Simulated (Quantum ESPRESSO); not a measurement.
**Energy mapping worked by hand: NaFeAs**

Can a spin model with two couplings foretell the energy of a further order of NaFeAs?

Main program and level: Quantum ESPRESSO 7.5; PBEsol; plane waves with GBRV 1.5 PBEsol potentials, no spin-orbit coupling.

**1. The starting structure**

The structure is tetragonal, space group P4/nmm (No. 129). The conventional cell has a = 3.877 Å, b = 3.877 Å, c = 7.322 Å, α = 90.00°, β = 90.00°, γ = 90.00°. Nearest to Na lie 5 As at 2.94 to 3.14 Å and 4 Fe at 3.26 Å. Fe has 4 As at 2.49 Å and 4 Fe at 2.74 Å and 4 Na at 3.26 Å nearest. Nearest to As lie 4 Fe at 2.49 Å and 5 Na at 2.94 to 3.14 Å. Farther neighbours are not listed.

The cell comes from Materials Project 2023-11-01, a database of computed structures, and need not be the stable phase.

**2. The parallel order**

All energies count from this run.

The input, pw.in:

```
&CONTROL
  calculation = 'scf'
  prefix = 'pwscf'
  outdir = './tmp'
  pseudo_dir = './pseudo'
  disk_io = 'nowf'
/
&SYSTEM
  ibrav = 0
  celldm(1) = 8
  nat = 6
  ntyp = 3
  ecutwfc = 40
  ecutrho = 280
  nbnd = 43
  occupations = 'smearing'
  smearing = 'fd'
  degauss = 0.00734986
  nspin = 2
  starting_magnetization(1) = 0
  starting_magnetization(2) = 0.175
  starting_magnetization(3) = 0
/
&ELECTRONS
  conv_thr = 1.2d-08
  electron_maxstep = 150
  mixing_beta = 0.3
/
ATOMIC_SPECIES
Na     22.9898 na_pbesol_v1.5.uspp.F.UPF
Fe     55.8450 fe_pbesol_v1.5.uspp.F.UPF
As     74.9216 as_pbesol_v1.uspp.F.UPF
CELL_PARAMETERS alat
   0.9157536549487    0.0000000000000    0.0000000000000
   0.0000000000000    0.9157536549487    0.0000000000000
   0.0000000000000    0.0000000000000    1.7296111017104
ATOMIC_POSITIONS crystal
Na      0.0000000000    0.5000000000    0.3571843000
Na      0.5000000000    0.0000000000    0.6428157000
Fe      0.0000000000    0.0000000000    0.0000000000
Fe      0.5000000000    0.5000000000    0.0000000000
As      0.5000000000    0.0000000000    0.2137191700
As      0.0000000000    0.5000000000    0.7862808300
K_POINTS automatic
10 10 6 0 0 0
```

The run is started by

```console
$ OMP_NUM_THREADS=1 mpirun -n 4 pw.x -nk 4 -in pw.in > pw.out
```

What it wrote:

```text
Program PWSCF v.7.5 starts
     [... lines left out ...]
     number of atoms/cell      =            6
     [... lines left out ...]
     number of electrons       =        60.00
     number of Kohn-Sham states=           43
     kinetic-energy cutoff     =      40.0000  Ry
     charge density cutoff     =     280.0000  Ry
     scf convergence threshold =      1.2E-08
     [... lines left out ...]
     16 Sym. Ops., with inversion, found ( 8 have fractional translation)
     [... lines left out ...]
     number of k points=    84  Fermi-Dirac smearing, width (Ry)=  0.0073
     [... lines left out ...]
     iteration # 16     ecut=    40.00 Ry     beta= 0.30
     [... lines left out ...]
     Magnetic moment per site  (integrated on atomic sphere of radius R)
     atom   1 (R=0.286)  charge=  8.2785  magn=  0.0097
     atom   2 (R=0.286)  charge=  8.2785  magn=  0.0097
     atom   3 (R=0.243)  charge= 14.3460  magn=  2.4189
     atom   4 (R=0.243)  charge= 14.3460  magn=  2.4189
     atom   5 (R=0.243)  charge=  2.8129  magn= -0.0495
     atom   6 (R=0.243)  charge=  2.8129  magn= -0.0495
     [... lines left out ...]
     the Fermi energy is     7.9328 ev
!    total energy              =    -770.78379322 Ry
     estimated scf accuracy    <          9.1E-09 Ry
     smearing contrib. (-TS)   =      -0.01007133 Ry
     [... lines left out ...]
     total magnetization       =     4.90 Bohr mag/cell
     absolute magnetization    =     5.31 Bohr mag/cell
     convergence has been achieved in  16 iterations
   JOB DONE.
```

Wall time 2.8 min (4 MPI ranks of Intel Xeon at 2.70GHz, shared host); peak memory 0.97 GiB; 11 min of CPU time.

Spin moment in the atom's sphere by atom:

| atom | spin moment in the atom's sphere (μB) |
| --- | --- |
| Na1 | 0.01 |
| Na2 | 0.01 |
| Fe3 | 2.42 |
| Fe4 | 2.42 |
| As5 | -0.05 |
| As6 | -0.05 |

Numbers from this step:

```
smearing term TS       : 0.1370 eV
magnetization          : 4.9 μB
absolute magnetization : 5.311 μB
final state            : ferromagnetic
```

**3. The orders used for the fit**

The other orders were run with the same settings, on meshes that hold the same points. Free energies are divided by the number of Fe atoms; q is in fractions of the reciprocal vectors of the first run's cell.

| order | atoms | mesh | free energy (eV) | eV per Fe | largest moment (μB) |
| --- | --- | --- | --- | --- | --- |
| F ++ | 6 | 10×10×6 | -10487.0478 | -5243.5239 | 2.42 |
| AF q=(1/2,1/2,0) +-+- | 12 | 5×10×6 | -20974.4320 | -5243.6080 | 2.40 |
| AF +- | 6 | 10×10×6 | -10487.1333 | -5243.5667 | 2.31 |

**4. Counting neighbours**

With E = −Σ J e_i·e_j over ordered pairs of unit vectors, turning a neighbour from parallel to opposed costs 2J a Fe atom. So an order lies 2 Σ n J over the parallel one, n being the opposed neighbours in each shell.

| shell | distance (Å) | neighbours | opposed in AF q=(1/2,1/2,0) +-+- | opposed in AF +- | opposed in AF q=(0,1/2,0) +-+- |
| --- | --- | --- | --- | --- | --- |
| J1 | 2.74 | 4 | 2 | 4 | 2 |
| J2 | 3.88 | 4 | 4 | 0 | 2 |
| J3 | 5.48 | 4 | 0 | 0 | 4 |

Only J1 and J2 are kept.

**5. Solving**

```
2 × 2 × J1 + 2 × 4 × J2 = -84.1 meV    (AF q=(1/2,1/2,0) +-+-)
2 × 4 × J1 = -42.8 meV    (AF +-)
J1 = -5.35 meV
J2 = -7.84 meV
```

**6. The test**

The couplings now give the orders that were left out:

```
2 × 2 × (-5.35) + 2 × 2 × (-7.84) = -52.8 meV    (AF q=(0,1/2,0) +-+-)
```

The runs themselves:

| order | atoms | mesh | free energy (eV) | eV per Fe | largest moment (μB) | over the parallel order (meV) | foretold (meV) |
| --- | --- | --- | --- | --- | --- | --- | --- |
| AF q=(0,1/2,0) +-+- | 12 | 10×5×6 | -20974.4261 | -5243.6065 | 2.41 | -82.6 | -52.8 |

**7. What came out**

```
J1 (Fe–Fe at 2.74 Å)                : -5.35 meV
J2 (Fe–Fe at 3.88 Å)                : -7.84 meV
largest miss on the orders left out : 30 meV
```

What this shows: The model misses the order left out by 30 meV, 35 % of the largest energy difference, so it fails: these couplings alone don't describe the crystal. The largest moment changes by 4.6 % between the orders. Shells that were dropped are folded into the couplings or show in the miss. Energies are free energies at an electronic temperature of 1160 K, which lowers moments and differences where the moments are itinerant.

[Logs and program files are shortened in this print: banners, set-up blocks, solver, clock and traceback lines can be left out without a mark of their own.]

[Logs are printed without paths, hosts, clocks, repeated set-up lines and the standing remarks that a program may print on its own settings, such as how far it seeks lower states.]

[Hosts, paths, dates, database ids (printed as entryN), source tags and the programs' standing remarks are cut or masked in the printed files.]

[Where a cell is said to come from a database of computed structures, the database is the Materials Project.]
